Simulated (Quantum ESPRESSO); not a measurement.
**Magnetic state of MnB from several starts**

A self-consistent run ends on one state, which hangs on the start. Several orders of MnB are started in Quantum ESPRESSO and their energies compared.

Calculated with Quantum ESPRESSO 7.5; PBE; plane waves with GBRV 1.5 PBE potentials, no spin-orbit coupling.

## (1) The structure

It takes space group Pnma (No. 62, orthorhombic). Conventional cell: a = 5.563 Å, b = 2.977 Å, c = 4.147 Å, α = 90.00°, β = 90.00°, γ = 90.00°. Nearest to Mn lie 7 B at 2.19 to 2.25 Å. B has 2 B at 1.80 Å and 7 Mn at 2.19 to 2.25 Å nearest. Farther neighbours are not listed.

Coordinates:

```cif
data_structure
_symmetry_space_group_name_H-M 'Pnma'
_symmetry_Int_Tables_number 62
_cell_length_a 5.5632
_cell_length_b 2.9769
_cell_length_c 4.1472
_cell_angle_alpha 90.000
_cell_angle_beta 90.000
_cell_angle_gamma 90.000
_cell_volume 68.68
loop_
_atom_site_label
_atom_site_type_symbol
_atom_site_symmetry_multiplicity
_atom_site_Wyckoff_symbol
_atom_site_fract_x
_atom_site_fract_y
_atom_site_fract_z
_atom_site_occupancy
Mn1 Mn 4 c 0.17588 0.25000 0.12083 1
B1 B 4 c 0.03410 0.25000 0.61280 1
```

The cell comes from the Crystallography Open Database.

## (2) Run 1, typed as ferro ++++

The signs are those of the starting moments on the seeded atoms, the atoms that are given a moment.

pw.in reads:

```
&CONTROL
  calculation = 'scf'
  prefix = 'pwscf'
  outdir = './tmp'
  pseudo_dir = './pseudo'
  disk_io = 'nowf'
/
&SYSTEM
  ibrav = 0
  celldm(1) = 8
  nat = 8
  ntyp = 2
  ecutwfc = 40
  ecutrho = 280
  nbnd = 55
  occupations = 'smearing'
  smearing = 'fd'
  degauss = 0.00367493
  nspin = 2
  starting_magnetization(1) = 0.2333
  starting_magnetization(2) = 0
/
&ELECTRONS
  conv_thr = 1.6d-08
  electron_maxstep = 150
  mixing_beta = 0.3
/
ATOMIC_SPECIES
Mn     54.9380 mn_pbe_v1.5.uspp.F.UPF
B      10.8100 b_pbe_v1.4.uspp.F.UPF
CELL_PARAMETERS alat
   1.3141112951810    0.0000000000000    0.0000000000000
   0.0000000000000    0.7031789017615    0.0000000000000
   0.0000000000000    0.0000000000000    0.9796441802839
ATOMIC_POSITIONS crystal
Mn      0.1758800000    0.2500000000    0.1208300000
Mn      0.3241200000    0.7500000000    0.6208300000
Mn      0.6758800000    0.2500000000    0.3791700000
Mn      0.8241200000    0.7500000000    0.8791700000
B       0.0341000000    0.2500000000    0.6128000000
B       0.4659000000    0.7500000000    0.1128000000
B       0.5341000000    0.2500000000    0.8872000000
B       0.9659000000    0.7500000000    0.3872000000
K_POINTS automatic
6 10 8 0 0 0
```

Launch:

```sh
$ OMP_NUM_THREADS=1 mpirun -n 4 pw.x -nk 4 -in pw.in > pw.out
```

Output:

```text
Program PWSCF v.7.5 starts

     Message from routine setup:
     using ibrav=0 with symmetry is DISCOURAGED, use correct ibrav instead

     K-points division:     npool     =       4
     Subspace diagonalization in iterative solution of the eigenvalue problem:

     G-vector sticks info
     --------------------
     sticks:   dense  smooth     PW     G-vecs:    dense   smooth      PW
     Sum        1299     749    239                36567    15855    2763

     Using Slab Decomposition

     bravais-lattice index     =            0
     lattice parameter (alat)  =       8.0000  a.u.
     unit-cell volume          =     463.4857 (a.u.)^3
     number of atoms/cell      =            8
     number of atomic types    =            2
     number of electrons       =        72.00
     number of Kohn-Sham states=           55
     kinetic-energy cutoff     =      40.0000  Ry
     charge density cutoff     =     280.0000  Ry
     scf convergence threshold =      1.6E-08
     mixing beta               =       0.3000
     number of iterations used =            8  plain     mixing
     Exchange-correlation=  SLA  PW   PBX  PBC
                           (   1   4   3   4   0   0   0)

     celldm(1)=   8.000000  celldm(2)=   0.000000  celldm(3)=   0.000000
     celldm(4)=   0.000000  celldm(5)=   0.000000  celldm(6)=   0.000000

     crystal axes: (cart. coord. in units of alat)
               a(1) = (   1.314111   0.000000   0.000000 )
               a(2) = (   0.000000   0.703179   0.000000 )
               a(3) = (   0.000000   0.000000   0.979644 )

     reciprocal axes: (cart. coord. in units 2 pi/alat)
               b(1) = (  0.760971  0.000000  0.000000 )
               b(2) = (  0.000000  1.422113  0.000000 )
               b(3) = (  0.000000  0.000000  1.020779 )

     PseudoPot. # 1 for Mn read from file:
     mn_pbe_v1.5.uspp.F.UPF
     Pseudo is Ultrasoft + core correction, Zval = 15.0
     Generated by new atomic code, or converted to UPF format
     Using radial grid of  859 points,  6 beta functions with:
                l(1) =   0
                l(2) =   0
                l(3) =   1
                l(4) =   1
                l(5) =   2
                l(6) =   2
     Q(r) pseudized with  8 coefficients,  rinner =    0.950   0.950   0.950
                                                       0.950   0.950

     PseudoPot. # 2 for B  read from file:
     b_pbe_v1.4.uspp.F.UPF
     Pseudo is Ultrasoft + core correction, Zval =  3.0
     Generated by new atomic code, or converted to UPF format
     Using radial grid of  781 points,  4 beta functions with:
                l(1) =   0
                l(2) =   0
                l(3) =   1
                l(4) =   1
     Q(r) pseudized with  8 coefficients,  rinner =    1.100   1.100   1.100

     atomic species   valence    mass     pseudopotential
     Mn               15.00    54.93800     Mn( 1.00)
     B                 3.00    10.81000     B ( 1.00)

     Starting magnetic structure
     atomic species   magnetization
     Mn              0.233
     B               0.000

      8 Sym. Ops., with inversion, found ( 6 have fractional translation)

   Cartesian axes

     site n.     atom                  positions (alat units)
         1        Mn     tau(   1) = (   0.2311259   0.1757947   0.1183704  )
         2        Mn     tau(   2) = (   0.4259298   0.5273842   0.6081925  )
         3        Mn     tau(   3) = (   0.8881815   0.1757947   0.3714517  )
         4        Mn     tau(   4) = (   1.0829854   0.5273842   0.8612738  )
         5        B      tau(   5) = (   0.0448112   0.1757947   0.6003260  )
         6        B      tau(   6) = (   0.6122445   0.5273842   0.1105039  )
         7        B      tau(   7) = (   0.7018668   0.1757947   0.8691403  )
         8        B      tau(   8) = (   1.2693001   0.5273842   0.3793182  )

     number of k points=   120  Fermi-Dirac smearing, width (Ry)=  0.0037

     Number of k-points >= 100: set verbosity='high' to print them.

     Dense  grid:    36567 G-vectors     FFT dimensions: (  60,  30,  48)

     Smooth grid:    15855 G-vectors     FFT dimensions: (  48,  24,  32)

     Check: negative core charge=   -0.000056
     Generating pointlists ...
     new r_m :   0.2131 (alat units)  1.7052 (a.u.) for type    1
     new r_m :   0.1752 (alat units)  1.4020 (a.u.) for type    2

     Initial potential from superposition of free atoms

     starting charge      69.9985, renormalised to      72.0000
     Starting wfcs are   68 randomized atomic wfcs

     Self-consistent Calculation

     iteration #  1     ecut=    40.00 Ry     beta= 0.30
     Davidson diagonalization with overlap
     ethr =  1.00E-02,  avg # of iterations =  2.1

     total energy              =    -868.07614253 Ry
     estimated scf accuracy    <       9.88557037 Ry

     total magnetization       =     7.12 Bohr mag/cell
     absolute magnetization    =     7.76 Bohr mag/cell

     iteration #  2     ecut=    40.00 Ry     beta= 0.30
     Davidson diagonalization with overlap
     ethr =  1.00E-02,  avg # of iterations =  2.0

     total energy              =    -870.28780088 Ry
     estimated scf accuracy    <       2.31912495 Ry

     total magnetization       =     8.39 Bohr mag/cell
     absolute magnetization    =     9.72 Bohr mag/cell

     iteration #  3     ecut=    40.00 Ry     beta= 0.30
     Davidson diagonalization with overlap
     ethr =  3.22E-03,  avg # of iterations =  1.0

     total energy              =    -870.67757840 Ry
     estimated scf accuracy    <       0.06794991 Ry

     total magnetization       =     8.39 Bohr mag/cell
     absolute magnetization    =     9.45 Bohr mag/cell

     [... further iterations left out ...]

     iteration #  9     ecut=    40.00 Ry     beta= 0.30
     Davidson diagonalization with overlap
     ethr =  1.16E-08,  avg # of iterations =  2.4

     total energy              =    -870.69736339 Ry
     estimated scf accuracy    <       0.00000216 Ry

     total magnetization       =     7.70 Bohr mag/cell
     absolute magnetization    =     8.68 Bohr mag/cell

     iteration # 10     ecut=    40.00 Ry     beta= 0.30
     Davidson diagonalization with overlap
     ethr =  3.00E-09,  avg # of iterations =  2.0

     total energy              =    -870.69736535 Ry
     estimated scf accuracy    <       0.00000050 Ry

     total magnetization       =     7.71 Bohr mag/cell
     absolute magnetization    =     8.69 Bohr mag/cell

     iteration # 11     ecut=    40.00 Ry     beta= 0.30
     Davidson diagonalization with overlap
     ethr =  6.88E-10,  avg # of iterations =  2.0

     total energy              =    -870.69736651 Ry
     estimated scf accuracy    <       0.00000005 Ry

     total magnetization       =     7.71 Bohr mag/cell
     absolute magnetization    =     8.68 Bohr mag/cell

     iteration # 12     ecut=    40.00 Ry     beta= 0.30
     Davidson diagonalization with overlap
     ethr =  6.85E-11,  avg # of iterations =  2.0

     Magnetic moment per site  (integrated on atomic sphere of radius R)
     atom   1 (R=0.213)  charge= 12.6630  magn=  1.9160
     atom   2 (R=0.213)  charge= 12.6630  magn=  1.9160
     atom   3 (R=0.213)  charge= 12.6630  magn=  1.9160
     atom   4 (R=0.213)  charge= 12.6630  magn=  1.9160
     atom   5 (R=0.175)  charge=  1.4393  magn= -0.0717
     atom   6 (R=0.175)  charge=  1.4393  magn= -0.0717
     atom   7 (R=0.175)  charge=  1.4393  magn= -0.0717
     atom   8 (R=0.175)  charge=  1.4393  magn= -0.0717

     End of self-consistent calculation

     Number of k-points >= 100: set verbosity='high' to print the bands.

     the Fermi energy is    16.9731 ev

!    total energy              =    -870.69736670 Ry
     estimated scf accuracy    <          8.9E-09 Ry
     smearing contrib. (-TS)   =      -0.00207252 Ry
     internal energy E=F+TS    =    -870.69529418 Ry

     The total energy is F=E-TS. E is the sum of the following terms:
     one-electron contribution =    -375.04988253 Ry
     hartree contribution      =     229.09195606 Ry
     xc contribution           =    -118.48360566 Ry
     ewald contribution        =    -606.25376204 Ry

     total magnetization       =     7.71 Bohr mag/cell
     absolute magnetization    =     8.68 Bohr mag/cell

     convergence has been achieved in  12 iterations

=------------------------------------------------------------------------------=
   JOB DONE.
=------------------------------------------------------------------------------=
```

Wall time 2.1 min (4 MPI ranks of Intel Xeon Platinum 8259CL at 2.50GHz (Skylake/Cascade Lake), shared host); peak memory 0.81 GiB; 8.3 min of CPU time.

Spin moment in the atom's sphere by atom:

| atom | spin moment in the atom's sphere (μB) |
| --- | --- |
| Mn1 | 1.92 |
| Mn2 | 1.92 |
| Mn3 | 1.92 |
| Mn4 | 1.92 |
| B5 | -0.07 |
| B6 | -0.07 |
| B7 | -0.07 |
| B8 | -0.07 |

Read from the output:

```yaml
smearing_term_ts: 0.02820 eV
magnetization: 7.707 μB
absolute_magnetization: 8.676 μB
final_state: ferromagnetic
```

## (3) Run 2 (antiferro +−−+)

Edit pw.in of step 2 so:

```diff
@@ -11,6 +11,6 @@
   nat = 8
-  ntyp = 2
+  ntyp = 3
   ecutwfc = 40
   ecutrho = 280
-  nbnd = 55
+  nbnd = 48
   occupations = 'smearing'
@@ -20,3 +20,4 @@
   starting_magnetization(1) = 0.2333
-  starting_magnetization(2) = 0
+  starting_magnetization(2) = -0.2333
+  starting_magnetization(3) = 0
 /
@@ -28,3 +29,4 @@
 ATOMIC_SPECIES
-Mn     54.9380 mn_pbe_v1.5.uspp.F.UPF
+Mn1    54.9380 mn_pbe_v1.5.uspp.F.UPF
+Mn2    54.9380 mn_pbe_v1.5.uspp.F.UPF
 B      10.8100 b_pbe_v1.4.uspp.F.UPF
@@ -35,6 +37,6 @@
 ATOMIC_POSITIONS crystal
-Mn      0.1758800000    0.2500000000    0.1208300000
-Mn      0.3241200000    0.7500000000    0.6208300000
-Mn      0.6758800000    0.2500000000    0.3791700000
-Mn      0.8241200000    0.7500000000    0.8791700000
+Mn1     0.1758800000    0.2500000000    0.1208300000
+Mn2     0.3241200000    0.7500000000    0.6208300000
+Mn2     0.6758800000    0.2500000000    0.3791700000
+Mn1     0.8241200000    0.7500000000    0.8791700000
 B       0.0341000000    0.2500000000    0.6128000000
```

Output:

```text
[banner, memory and clock lines left out]
Program PWSCF v.7.5 starts

     Message from routine setup:
     using ibrav=0 with symmetry is DISCOURAGED, use correct ibrav instead

     bravais-lattice index     =            0
     lattice parameter (alat)  =       8.0000  a.u.
     unit-cell volume          =     463.4857 (a.u.)^3
     number of atoms/cell      =            8
     number of atomic types    =            3
     number of electrons       =        72.00
     number of Kohn-Sham states=           48
     kinetic-energy cutoff     =      40.0000  Ry
     charge density cutoff     =     280.0000  Ry
     scf convergence threshold =      1.6E-08
     mixing beta               =       0.3000
     number of iterations used =            8  plain     mixing
     Exchange-correlation=  SLA  PW   PBX  PBC
                           (   1   4   3   4   0   0   0)

     celldm(1)=   8.000000  celldm(2)=   0.000000  celldm(3)=   0.000000
     celldm(4)=   0.000000  celldm(5)=   0.000000  celldm(6)=   0.000000

     crystal axes: (cart. coord. in units of alat)
               a(1) = (   1.314111   0.000000   0.000000 )
               a(2) = (   0.000000   0.703179   0.000000 )
               a(3) = (   0.000000   0.000000   0.979644 )

     reciprocal axes: (cart. coord. in units 2 pi/alat)
               b(1) = (  0.760971  0.000000  0.000000 )
               b(2) = (  0.000000  1.422113  0.000000 )
               b(3) = (  0.000000  0.000000  1.020779 )

     PseudoPot. # 1 for Mn read from file:
     mn_pbe_v1.5.uspp.F.UPF
     Pseudo is Ultrasoft + core correction, Zval = 15.0

     PseudoPot. # 2 for Mn read from file:
     mn_pbe_v1.5.uspp.F.UPF
     Pseudo is Ultrasoft + core correction, Zval = 15.0

     PseudoPot. # 3 for B  read from file:
     b_pbe_v1.4.uspp.F.UPF
     Pseudo is Ultrasoft + core correction, Zval =  3.0

     atomic species   valence    mass     pseudopotential
     Mn1              15.00    54.93800     Mn( 1.00)
     Mn2              15.00    54.93800     Mn( 1.00)
     B                 3.00    10.81000     B ( 1.00)

     Starting magnetic structure
     atomic species   magnetization
     Mn1             0.233
     Mn2            -0.233
     B               0.000

      4 Sym. Ops., with inversion, found ( 2 have fractional translation)

   Cartesian axes

     site n.     atom                  positions (alat units)
         1        Mn1    tau(   1) = (   0.2311259   0.1757947   0.1183704  )
         2        Mn2    tau(   2) = (   0.4259298   0.5273842   0.6081925  )
         3        Mn2    tau(   3) = (   0.8881815   0.1757947   0.3714517  )
         4        Mn1    tau(   4) = (   1.0829854   0.5273842   0.8612738  )
         5        B      tau(   5) = (   0.0448112   0.1757947   0.6003260  )
         6        B      tau(   6) = (   0.6122445   0.5273842   0.1105039  )
         7        B      tau(   7) = (   0.7018668   0.1757947   0.8691403  )
         8        B      tau(   8) = (   1.2693001   0.5273842   0.3793182  )

     number of k points=   156  Fermi-Dirac smearing, width (Ry)=  0.0037

     Number of k-points >= 100: set verbosity='high' to print them.

     Dense  grid:    36567 G-vectors     FFT dimensions: (  60,  30,  45)

     Smooth grid:    15855 G-vectors     FFT dimensions: (  45,  24,  32)

     Check: negative core charge=   -0.000056
     Generating pointlists ...
     new r_m :   0.2131 (alat units)  1.7052 (a.u.) for type    1
     new r_m :   0.2131 (alat units)  1.7052 (a.u.) for type    2
     new r_m :   0.1752 (alat units)  1.4020 (a.u.) for type    3

     Initial potential from superposition of free atoms

     starting charge      69.9985, renormalised to      72.0000
     Starting wfcs are   68 randomized atomic wfcs

     Self-consistent Calculation

     iteration #  1     ecut=    40.00 Ry     beta= 0.30
     Davidson diagonalization with overlap
     ethr =  1.00E-02,  avg # of iterations =  2.0

     total energy              =    -868.03223141 Ry
     estimated scf accuracy    <       9.95417730 Ry

     total magnetization       =    -0.00 Bohr mag/cell
     absolute magnetization    =     7.75 Bohr mag/cell

     iteration #  2     ecut=    40.00 Ry     beta= 0.30
     Davidson diagonalization with overlap
     ethr =  1.00E-02,  avg # of iterations =  3.3

     total energy              =    -870.25349659 Ry
     estimated scf accuracy    <       1.96609644 Ry

     total magnetization       =    -0.00 Bohr mag/cell
     absolute magnetization    =     9.47 Bohr mag/cell

     [... further iterations left out ...]

     iteration # 16     ecut=    40.00 Ry     beta= 0.30
     Davidson diagonalization with overlap
     ethr =  2.37E-10,  avg # of iterations =  1.7

     total energy              =    -870.64382141 Ry
     estimated scf accuracy    <       0.00000047 Ry

     total magnetization       =    -0.00 Bohr mag/cell
     absolute magnetization    =     6.18 Bohr mag/cell

     iteration # 17     ecut=    40.00 Ry     beta= 0.30
     Davidson diagonalization with overlap
     ethr =  2.37E-10,  avg # of iterations =  2.0

     Magnetic moment per site  (integrated on atomic sphere of radius R)
     atom   1 (R=0.213)  charge= 12.6557  magn=  1.3813
     atom   2 (R=0.213)  charge= 12.6561  magn= -1.3815
     atom   3 (R=0.213)  charge= 12.6561  magn= -1.3815
     atom   4 (R=0.213)  charge= 12.6557  magn=  1.3813
     atom   5 (R=0.175)  charge=  1.4377  magn= -0.0068
     atom   6 (R=0.175)  charge=  1.4393  magn=  0.0068
     atom   7 (R=0.175)  charge=  1.4393  magn=  0.0068
     atom   8 (R=0.175)  charge=  1.4377  magn= -0.0068

     End of self-consistent calculation

     Number of k-points >= 100: set verbosity='high' to print the bands.

     the Fermi energy is    17.0608 ev

!    total energy              =    -870.64382153 Ry
     estimated scf accuracy    <       0.00000002 Ry
     smearing contrib. (-TS)   =      -0.00438066 Ry
     internal energy E=F+TS    =    -870.63944088 Ry

     The total energy is F=E-TS. E is the sum of the following terms:
     one-electron contribution =    -374.78230276 Ry
     hartree contribution      =     228.66910055 Ry
     xc contribution           =    -118.27247663 Ry
     ewald contribution        =    -606.25376204 Ry

     total magnetization       =    -0.00 Bohr mag/cell
     absolute magnetization    =     6.18 Bohr mag/cell

     convergence has been achieved in  17 iterations
```

Elapsed: 3.5 min, on 4 MPI ranks; peak memory 0.87 GiB; 14 min of CPU time.

Spin moment in the atom's sphere by atom:

| atom | spin moment in the atom's sphere (μB) |
| --- | --- |
| Mn1 | 1.38 |
| Mn2 | -1.38 |
| Mn3 | -1.38 |
| Mn4 | 1.38 |
| B5 | -0.01 |
| B6 | 0.01 |
| B7 | 0.01 |
| B8 | -0.01 |

Read from the output:

| Property | Result |
| --- | --- |
| smearing term TS | 0.05960 eV |
| magnetization | 0 μB |
| absolute magnetization | 6.183 μB |
| final state | antiferromagnetic |

[end of part 1 of 2]

[Logs and program files are shortened in this print: banners, set-up blocks, solver, clock and traceback lines can be left out without a mark of their own.]

[Logs are printed without paths, hosts, clocks, repeated set-up lines and the standing remarks that a program may print on its own settings, such as how far it seeks lower states.]

[Hosts, paths, dates, database ids (printed as entryN), source tags and the programs' standing remarks are cut or masked in the printed files.]

[Where a cell is said to come from a database of computed structures, the database is the Materials Project.]
